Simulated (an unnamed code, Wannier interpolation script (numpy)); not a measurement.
**FeCo: Hall response at cheaper and tighter settings**

Aim: repeat the whole chain for FeCo with tighter settings, and see what each step buys.

Calculated with the unnamed code; PBE, plane waves, spinors with spin–orbit coupling; Wannier interpolation.

Most raw output is cut from this account.

### Step 1. The structure

It takes space group Pm-3m (No. 221, cubic). Conventional cell: a = 2.857 Å, b = 2.857 Å, c = 2.857 Å, α = 90.00°, β = 90.00°, γ = 90.00°. Fe has 8 Co at 2.47 Å nearest. Nearest to Co lie 8 Fe at 2.47 Å. Farther neighbours are not listed.

Coordinates:

```cif
data_structure
_symmetry_space_group_name_H-M 'Pm-3m'
_symmetry_Int_Tables_number 221
_cell_length_a 2.8570
_cell_length_b 2.8570
_cell_length_c 2.8570
_cell_angle_alpha 90.000
_cell_angle_beta 90.000
_cell_angle_gamma 90.000
_cell_volume 23.32
loop_
_atom_site_label
_atom_site_type_symbol
_atom_site_symmetry_multiplicity
_atom_site_Wyckoff_symbol
_atom_site_fract_x
_atom_site_fract_y
_atom_site_fract_z
_atom_site_occupancy
Fe1 Fe 1 b 0.50000 0.50000 0.50000 1
Co1 Co 1 a 0.00000 0.00000 0.00000 1
```

The cell is taken from the Crystallography Open Database. 

### Step 2. SCF on spinors, the unnamed code

Without spin–orbit coupling the anomalous Hall conductivity of a collinear magnet vanishes, so the run uses two-component states. It also sets the energy scale for the windows of the Wannier step. With the coupling on, the direction of the moments lowers the symmetry and decides which components may be finite. A path through the zone is solved too, as a test for the model.

Starting order: parallel moments, majority spin along (0.00, 0.00, 1.00).

File input.yaml:

```yaml
crystal:
  lattice:
    - [2.857, 0.0, 0.0]
    - [0.0, 2.857, 0.0]
    - [0.0, 0.0, 2.857]
  atoms:
    - { symbol: Fe, position: [0.5, 0.5, 0.5], spin: 2.8, spin_axis: [0.0, 0.0, 1.0] }
    - { symbol: Co, position: [0.0, 0.0, 0.0], spin: 2.0, spin_axis: [0.0, 0.0, 1.0] }
kpoints:
  mp_grid: { grid: [6, 6, 6] }
  band_path:
    path:
      - [0.0, 0.0, 0.0]
      - [0.0, 0.5, 0.0]
      - [0.5, 0.5, 0.0]
      - [0.0, 0.0, 0.0]
      - [0.5, 0.5, 0.5]
      - [0.0, 0.5, 0.0]
    npoints: 15
scf:
  occupations: { method: fermi_dirac, width: 0.05 }
  n_extra_bands: 21
  max_iter: 120
hamiltonian:
  xc: pbe
  pseudopotentials: { kind: nc_fr }
magnetization:
  noncollinear: true
  spin_orbit: true
basis:
  ecutwfc: 910.0
output:
  write_bands: true
  eigenvalues: true
checkpoint:
  write: ck
```

Command:

```bash
$ dft run input.yaml --threads 2 --pin off --max-ram 5120MiB --backend cpu --events-out ev --progress --plain --runs-dir out
```

The job ended after 53 s (2 threads of Arm Neoverse V1, shared host; peak memory 0.49 GiB; 1.7 min of CPU time).

This step gave:

```yaml
fermi_energy: 18.24 eV
magnetization: 4.785 μB
```

The run ends ferromagnetic, in the typed pattern.

The cutoff lies under the one recommended for these potentials, to save time; total energies need not be converged at it.

### Step 3. Overlaps and projections

Hall sums need up to millions of k-points, far too many to solve directly. Wannier functions carry the Hamiltonian from a coarse mesh to any point. States in the frozen window are kept exactly on the mesh, and the wide outer window gives the s and p orbitals states to project on.

Trial orbitals: Fe 4s, Fe 4p, Fe 3d, Co 4s, Co 4p and Co 3d (36 spinor functions). The windows are counted from the Fermi energy of the run before: outer to 48.0 eV above it, frozen to 2.0 eV.

input.yaml, the sections that differ from step 2:

```yaml
kpoints:
  mp_grid: { grid: [6, 6, 6] }
checkpoint:
  read: ck
  post_process_only: true
output:
  wannier:
    kmesh: [4, 4, 4]
    projections:
      - { species: Fe, l: s, shell: 4 }
      - { species: Fe, l: p, shell: 4 }
      - { species: Fe, l: d, shell: 3 }
      - { species: Co, l: s, shell: 4 }
      - { species: Co, l: p, shell: 4 }
      - { species: Co, l: d, shell: 3 }
    seedname: w
    disentanglement:
      window: [9.13, 66.24]
      frozen_window: [9.13, 20.24]
      conv_tol: 1.0e-07
      mix: 0.5
    minimise: true
    conv_tol: 1.0e-05
    max_iter: 1500
    write_tb: true
    ahc: { kmesh: [16, 16, 16], sigma_tolerance_s_per_cm: 50.0 }
# crystal, scf, hamiltonian, magnetization, basis: as in step 2
```

Run time: 2.2 min. Hardware: 2 threads; peak memory 0.74 GiB; 4.2 min of CPU time.

Numbers from this step:

* gauge-invariant spread: 19.59 Å²
* total spread: 24.32 Å²
* line searches of the spread: 34
* subspace iterations: 60
* mean miss of frozen states between mesh points: 0.005644 eV

The run warns that some states missed the solver's threshold; the test on the path below shows whether that reached the model.

### Step 4. Berry-phase sums

Now the model is summed over the zone. Several meshes show the convergence; the finer ones use the symmetry of the state to skip equivalent points.

A script picks the subspace from the projections, lowers the spread by a short descent, and takes spin and orbital operators from the orthonormalised projections. Pairs of states closer than 0.02 eV are damped in the spin and orbital sums (the key broadening serves the optics alone). Meshes are rounded to multiples of the Wannier mesh, and the results are averaged over the point group, which imposes its zeros and equalities. The tops of the windows are set anew from the energies on the Wannier mesh. The key l_leaves_out drops the listed p shells from the orbital operator. Vectors are given as (σ_yz, σ_zx, σ_xy). The axis is that of the majority spin, which the programs print as a positive magnetization (up less down electrons); the magnetic moment of electrons points against their spin, so papers that count along it give the other sign.

File berry.in:

```
seed = w
model = projections
fermi_energy = 18.24146
temperature = 100
threads = 2
electrons = 17
moments = -0.000 -0.000 2.864  -0.000 -0.000 1.872
meshes = 16 16 16  36 36 36  56 56 56
reduce_mesh = true
outer_window = 9.13 66.18
frozen_window = 9.13 20.24
subspace_iterations = 15
spread_steps = 150
start = atomic
l_leaves_out = 2 5  # p shells of the metals
broadening = 0.05
plane = -0.5 -0.0 -0.5  1 0 0  0 0 1
plane_points = 61
node_window = 0.2
node_mesh = 14
tight_binding_limit = true
bands_file = bands.tsv
path = 0 0 0  0 0.5 0  0.5 0.5 0  0 0 0  0.5 0.5 0.5  0 0.5 0
check_window = 1.5
```

Command:

```bash
$ python berry.py berry.in
```

Run time: 60 s. Hardware: 2 threads; peak memory 0.33 GiB; 1.7 min of CPU time.

Counting electrons on the dense mesh moves the Fermi energy by +140 meV from the typed one; the mesh and smearing of the self-consistent run and the miss of the model all enter. All sums of the script use the moved value.

The model follows the run's bands within 1.5 eV of the Fermi energy to 21 meV r.m.s. and 234 meV at worst, inside the 50 and 400 meV that were set as limits.

On the meshes from coarse to fine the Hall conductivity along the spin axis at 100 K reads -157, 172 and -83 S/cm. The last step changes it by about 307 %, so the sum is not converged.

On the meshes from coarse to fine the spin Hall component z:xy at 100 K reads -78, -102 and -67 (hbar/e) S/cm. The last step changes it by about 53 %, so the sum is not converged.

T = 100 K, mesh [56, 56, 56]. Table of anomalous Hall conductivity, xy by shift of the Fermi energy, zero at the neutral filling:

shift of the Fermi energy (eV), anomalous Hall conductivity, xy (S/cm) and a bar from the least value:
```
    -1.50        684 ##################
    -1.40       -397 #########
    -1.30       -550 ########
    -1.20       -468 #########
    -1.10       -446 #########
    -1.00       -369 ##########
    -0.90       -225 ###########
    -0.80       -145 ###########
    -0.65        -86 ############
    -0.55        -92 ############
    -0.45        -86 ############
    -0.35         18 #############
    -0.25         52 #############
    -0.15        -16 ############
    -0.05       -148 ###########
     0.00        -84 ############
     0.05        -41 ############
     0.15         44 #############
     0.25         31 #############
     0.35         59 #############
     0.45       -364 ##########
     0.55      -1582 
     0.65       -687 #######
     0.80        519 #################
     0.90        694 ##################
     1.00       2225 ##############################
     1.10        745 ##################
     1.20        327 ###############
     1.30        380 ###############
     1.40       -206 ###########
     1.50      -1017 ####
```

T = 100 K, mesh [56, 56, 56]. Table of spin Hall conductivity, z:xy by shift of the Fermi energy, zero at the neutral filling:

| shift of the Fermi energy (eV) | spin Hall conductivity, z:xy ((hbar/e) S/cm) |
| --- | --- |
| -1.50 | 293 |
| -1.35 | 274 |
| -1.20 | 168 |
| -1.05 | 214 |
| -0.95 | 41.1 |
| -0.80 | 6.4 |
| -0.65 | 31.7 |
| -0.50 | 5.4 |
| -0.35 | 22.6 |
| -0.20 | -60.7 |
| -0.05 | -62 |
| 0.00 | -66.8 |
| 0.05 | -69.4 |
| 0.20 | 76.3 |
| 0.35 | -149 |
| 0.50 | 57.2 |
| 0.65 | 20.7 |
| 0.80 | 346 |
| 0.95 | 416 |
| 1.05 | 241 |
| 1.20 | 17.4 |
| 1.35 | 162 |
| 1.50 | 431 |

### Step 5. SCF on spinors, the unnamed code

The chain is run anew with the cutoff, the self-consistent mesh, the Wannier mesh and the top of the frozen window raised together, so their effects aren't told apart.

Starting order: parallel moments, majority spin along (0.00, 0.00, 1.00).

input.yaml, the sections that differ from step 3:

```yaml
kpoints:
  mp_grid: { grid: [7, 7, 7] }
  band_path:
    path:
      - [0.0, 0.0, 0.0]
      - [0.0, 0.5, 0.0]
      - [0.5, 0.5, 0.0]
      - [0.0, 0.0, 0.0]
      - [0.5, 0.5, 0.5]
      - [0.0, 0.5, 0.0]
    npoints: 15
basis:
  ecutwfc: 1040.0
output:
  write_bands: true
  eigenvalues: true
checkpoint:
  write: ck
# crystal, scf, hamiltonian, magnetization: as in step 3
```

Command:

```bash
$ dft run input.yaml --threads 2 --pin off --max-ram 5120MiB --backend cpu --events-out ev --progress --plain --runs-dir out
```

It took 59 s on 2 threads; peak memory 0.56 GiB.

This step gave:

```yaml
fermi_energy: 18.41 eV
magnetization: 4.552 μB
```

The run ends ferromagnetic, in the typed pattern.

Against the run before, the free energy moves by -683 meV an atom.

### Step 6. Wannier functions

The Wannier step is made anew for this run.

Trial orbitals: Fe 4s, Fe 4p, Fe 3d, Co 4s, Co 4p and Co 3d (36 spinor functions). The windows are counted from the Fermi energy of the run before: outer to 48.0 eV above it, frozen to 3.0 eV.

input.yaml, the sections that differ from step 5:

```yaml
kpoints:
  mp_grid: { grid: [7, 7, 7] }
checkpoint:
  read: ck
  post_process_only: true
output:
  wannier:
    kmesh: [5, 5, 5]
    projections:
      - { species: Fe, l: s, shell: 4 }
      - { species: Fe, l: p, shell: 4 }
      - { species: Fe, l: d, shell: 3 }
      - { species: Co, l: s, shell: 4 }
      - { species: Co, l: p, shell: 4 }
      - { species: Co, l: d, shell: 3 }
    seedname: w
    disentanglement:
      window: [9.17, 66.41]
      frozen_window: [9.17, 21.41]
      conv_tol: 1.0e-07
      mix: 1.0
    minimise: true
    conv_tol: 1.0e-05
    max_iter: 1500
    write_tb: true
    ahc: { kmesh: [15, 15, 15], sigma_tolerance_s_per_cm: 10.0 }
# crystal, scf, hamiltonian, magnetization, basis: as in step 5
```

Run time: 3.5 min. Hardware: 2 threads; peak memory 1.4 GiB.

Read from the output:

| Item | Value |
| --- | --- |
| gauge-invariant spread | 20.05 Å² |
| total spread | 24.80 Å² |
| line searches of the spread | 30 |
| subspace iterations | 45 |
| mean miss of frozen states between mesh points | 0.004687 eV |

The run warns that some states missed the solver's threshold; the test on the path below shows whether that reached the model.

### Step 7. Berry-phase sums

The script again builds its own model from the overlaps and sums it.

File berry.in:

```
seed = w
model = projections
fermi_energy = 18.41393
temperature = 100
threads = 2
electrons = 17
moments = 0.000 -0.000 2.747  -0.000 -0.000 1.787
meshes = 15 15 15  35 35 35  55 55 55
reduce_mesh = true
outer_window = 9.17 66.16
frozen_window = 9.17 21.41
subspace_iterations = 15
spread_steps = 150
start = atomic
l_leaves_out = 2 5  # p shells of the metals
broadening = 0.05
plane = -0.0 -0.5 -0.5  0 1 0  0 0 1
plane_points = 61
node_window = 0.2
node_mesh = 14
tight_binding_limit = true
bands_file = bands.tsv
path = 0 0 0  0 0.5 0  0.5 0.5 0  0 0 0  0.5 0.5 0.5  0 0.5 0
check_window = 1.5
```

Command:

```bash
$ python berry.py berry.in
```

The job ended after 73 s (2 threads; peak memory 0.58 GiB; 1.9 min of CPU time).

The model follows the run's bands within 1.5 eV of the Fermi energy to 5.4 meV r.m.s. and 39 meV at worst, inside the 50 and 400 meV that were set as limits.

On the meshes from coarse to fine the Hall conductivity along the spin axis at 100 K reads -248, -256 and -279 S/cm. The last step changes it by about 8 %.

On the meshes from coarse to fine the spin Hall component z:xy at 100 K reads 28, -22 and -8 (hbar/e) S/cm. The value is small, and the last step changes it by about 14.

### Step 8. SCF on spinors, the unnamed code

Starting order: parallel moments, majority spin along (0.00, 0.00, 1.00).

input.yaml, the sections that differ from step 6:

```yaml
kpoints:
  mp_grid: { grid: [9, 9, 9] }
  band_path:
    path:
      - [0.0, 0.0, 0.0]
      - [0.0, 0.5, 0.0]
      - [0.5, 0.5, 0.0]
      - [0.0, 0.0, 0.0]
      - [0.5, 0.5, 0.5]
      - [0.0, 0.5, 0.0]
    npoints: 15
basis:
  ecutwfc: 1310.0
output:
  write_bands: true
  eigenvalues: true
checkpoint:
  write: ck
# crystal, scf, hamiltonian, magnetization: as in step 6
```

Command:

```bash
$ dft run input.yaml --threads 2 --pin off --max-ram 5120MiB --backend cpu --events-out ev --progress --plain --runs-dir out
```

Run time: 1.8 min. Hardware: 2 threads; peak memory 0.85 GiB.

Numbers from this step:

| Property | Result |
| --- | --- |
| Fermi energy | 18.40 eV |
| magnetization | 4.606 μB |

The run ends ferromagnetic, in the typed pattern.

Against the run before, the free energy moves by -83 meV an atom.

### Step 9. Overlaps and projections

Trial orbitals: Fe 4s, Fe 4p, Fe 3d, Co 4s, Co 4p and Co 3d (36 spinor functions). The windows are counted from the Fermi energy of the run before: outer to 48.0 eV above it, frozen to 4.0 eV.

input.yaml, the sections that differ from step 8:

```yaml
kpoints:
  mp_grid: { grid: [9, 9, 9] }
checkpoint:
  read: ck
  post_process_only: true
output:
  wannier:
    kmesh: [6, 6, 6]
    projections:
      - { species: Fe, l: s, shell: 4 }
      - { species: Fe, l: p, shell: 4 }
      - { species: Fe, l: d, shell: 3 }
      - { species: Co, l: s, shell: 4 }
      - { species: Co, l: p, shell: 4 }
      - { species: Co, l: d, shell: 3 }
    seedname: w
    disentanglement:
      window: [9.16, 66.4]
      frozen_window: [9.16, 22.4]
      conv_tol: 1.0e-07
      mix: 1.0
    minimise: true
    conv_tol: 1.0e-05
    max_iter: 1500
    write_tb: true
    ahc: { kmesh: [18, 18, 18], sigma_tolerance_s_per_cm: 25.0 }
# crystal, scf, hamiltonian, magnetization, basis: as in step 8
```

The job ended after 6.7 min (2 threads; peak memory 2.9 GiB; 13 min of CPU time).

This step gave:

```
gauge-invariant spread                         : 20.68 Å²
total spread                                   : 25.64 Å²
line searches of the spread                    : 36
subspace iterations                            : 56
mean miss of frozen states between mesh points : 0.003386 eV
```

The run warns that some states missed the solver's threshold; the test on the path below shows whether that reached the model.

### Step 10. Sums over the zone

File berry.in:

```
seed = w
model = projections
fermi_energy = 18.40118
temperature = 100
threads = 2
electrons = 17
moments = -0.000 0.000 2.775  0.000 -0.000 1.807
meshes = 18 18 18  36 36 36  54 54 54
reduce_mesh = true
outer_window = 9.16 66.24
frozen_window = 9.16 22.40
subspace_iterations = 15
spread_steps = 150
start = atomic
l_leaves_out = 2 5  # p shells of the metals
broadening = 0.2
plane = -0.5 -0.5 -0.0  1 0 0  0 1 0
plane_points = 61
node_window = 0.2
node_mesh = 14
tight_binding_limit = true
bands_file = bands.tsv
path = 0 0 0  0 0.5 0  0.5 0.5 0  0 0 0  0.5 0.5 0.5  0 0.5 0
check_window = 1.5
```

Command:

```bash
$ python berry.py berry.in
```

It took 97 s on 2 threads; peak memory 0.87 GiB.

Counting electrons on the dense mesh moves the Fermi energy by +21 meV from the typed one; the mesh and smearing of the self-consistent run and the miss of the model all enter. All sums of the script use the moved value.

The model follows the run's bands within 1.5 eV of the Fermi energy to 2.6 meV r.m.s. and 33 meV at worst, inside the 50 and 400 meV that were set as limits.

On the meshes from coarse to fine the Hall conductivity along the spin axis at 100 K reads -281, -239 and -211 S/cm. The last step changes it by about 13 %, so the sum is not converged.

On the meshes from coarse to fine the spin Hall component z:xy at 100 K reads -26, -15 and -10 (hbar/e) S/cm. The value is small, and the last step changes it by about 5.

### Step 11. Side by side

| run | Hall conductivity along the spin axis (S/cm) | spin Hall conductivity ((hbar/e) S/cm) | miss along the path near the Fermi energy, r.m.s. (eV) | core-minutes |
| --- | --- | --- | --- | --- |
| 910 eV, SCF 6×6×6, Wannier 4×4×4 | -83 | -67 | 0.0211 | 8.1 |
| 1040 eV, SCF 7×7×7, Wannier 5×5×5 | -279 | -8 | 0.00536 | 11 |
| 1310 eV, SCF 9×9×9, Wannier 6×6×6 | -211 | -10 | 0.00256 | 20 |

The runs together. The anomalous Hall conductivity by shift of the Fermi energy, zero at the neutral filling:

| shift of the Fermi energy (eV) | 910 eV, SCF 6×6×6, Wannier 4×4×4 (S/cm) | 1040 eV, SCF 7×7×7, Wannier 5×5×5 (S/cm) | 1310 eV, SCF 9×9×9, Wannier 6×6×6 (S/cm) |
| --- | --- | --- | --- |
| -1.50 | 684 | 781 | 1150 |
| -1.40 | -397 | -28.6 | 11.2 |
| -1.35 | -314 | -137 | -270 |
| -1.25 | -391 | -409 | -623 |
| -1.20 | -468 | -128 | -663 |
| -1.10 | -446 | -697 | -225 |
| -1.00 | -369 | -402 | 321 |
| -0.95 | -136 | -2368 | -86 |
| -0.85 | -130 | -83.5 | -99.8 |
| -0.75 | 50.9 | -101 | -38.6 |
| -0.70 | 97.7 | -127 | 11.2 |
| -0.60 | -101 | -143 | -132 |
| -0.55 | -92 | -116 | -110 |
| -0.45 | -86.3 | -133 | -94.5 |
| -0.35 | 17.5 | -109 | -76.6 |
| -0.30 | 11.8 | -122 | -97.1 |
| -0.20 | -104 | -250 | -224 |
| -0.10 | 253 | -206 | -237 |
| -0.05 | -148 | -227 | -304 |
| 0.00 | -83.5 | -279 | -211 |
| 0.05 | -40.9 | -323 | -226 |
| 0.10 | -237 | -261 | -350 |
| 0.20 | 272 | -114 | -109 |
| 0.30 | 186 | -413 | 16.6 |
| 0.35 | 58.7 | -544 | -314 |
| 0.45 | -364 | -723 | -951 |
| 0.55 | -1582 | -712 | -538 |
| 0.60 | -537 | -173 | -349 |
| 0.70 | -829 | -105 | -258 |
| 0.75 | -10.3 | 126 | -742 |
| 0.85 | 912 | 365 | 573 |
| 0.95 | 1740 | 90 | -456 |
| 1.00 | 2225 | -638 | 1678 |
| 1.10 | 745 | -50.4 | 287 |
| 1.20 | 327 | 521 | 310 |
| 1.25 | 655 | 433 | 287 |
| 1.35 | -148 | -15.8 | 70.5 |
| 1.40 | -206 | -109 | 242 |
| 1.50 | -1017 | -190 | -101 |

### Step 12. What came out

```
Hall conductivity along the spin axis, 910 eV, SCF 6×6×6, Wannier 4×4×4  : -83 S/cm, in doubt
Hall conductivity along the spin axis, 1040 eV, SCF 7×7×7, Wannier 5×5×5 : -279 S/cm, in doubt
Hall conductivity along the spin axis, 1310 eV, SCF 9×9×9, Wannier 6×6×6 : -211 S/cm, in doubt
```

In words: From the first to the last of the runs compared the Hall conductivity along the spin axis goes from -83 to -211 S/cm, at 2.5 times the cost; the last two still differ by 68, so even the tightest is not shown to be converged. In doubt for 910 eV, SCF 6×6×6, Wannier 4×4×4: the Hall value (not converged in the mesh) and the spin Hall value (not converged in the mesh; on the coarsest mesh the averaging over the point group removed a part that isn't small against it). In doubt for 1040 eV, SCF 7×7×7, Wannier 5×5×5: the Hall value (on a common mesh another Wannier model of this state gives 667 against -256 for one component) and the spin Hall value (the coarsest mesh lies far off, so two meshes alone agree; on the coarsest mesh the averaging over the point group removed a part that isn't small against it). In doubt for 1310 eV, SCF 9×9×9, Wannier 6×6×6: the Hall value (not converged in the mesh) and the spin Hall value (on the coarsest mesh the averaging over the point group removed a part that isn't small against it). The spin Hall value goes -67? → -8? → -10? (? marks a value in doubt). The net moment goes 4.79 → 4.55 → 4.61 μB, and the miss along the path 21 → 5.4 → 2.6 meV. Only the intrinsic part is computed; wherever there are carriers, scattering adds side-jump and skew parts of either sign. The typed magnetic state was kept; it was not shown to be the lowest, and a real sample may order otherwise.

[Logs and program files are shortened in this print: banners, set-up blocks, solver, clock and traceback lines can be left out without a mark of their own.]

[Logs are printed without paths, hosts, clocks, repeated set-up lines and the standing remarks that a program may print on its own settings, such as how far it seeks lower states.]

[Hosts, paths, dates, database ids (printed as entryN), source tags and the programs' standing remarks are cut or masked in the printed files.]

[Where a cell is said to come from a database of computed structures, the database is the Materials Project.]

[Lattice constants of own cells that a recipe calls measured were typed without a cited source.]
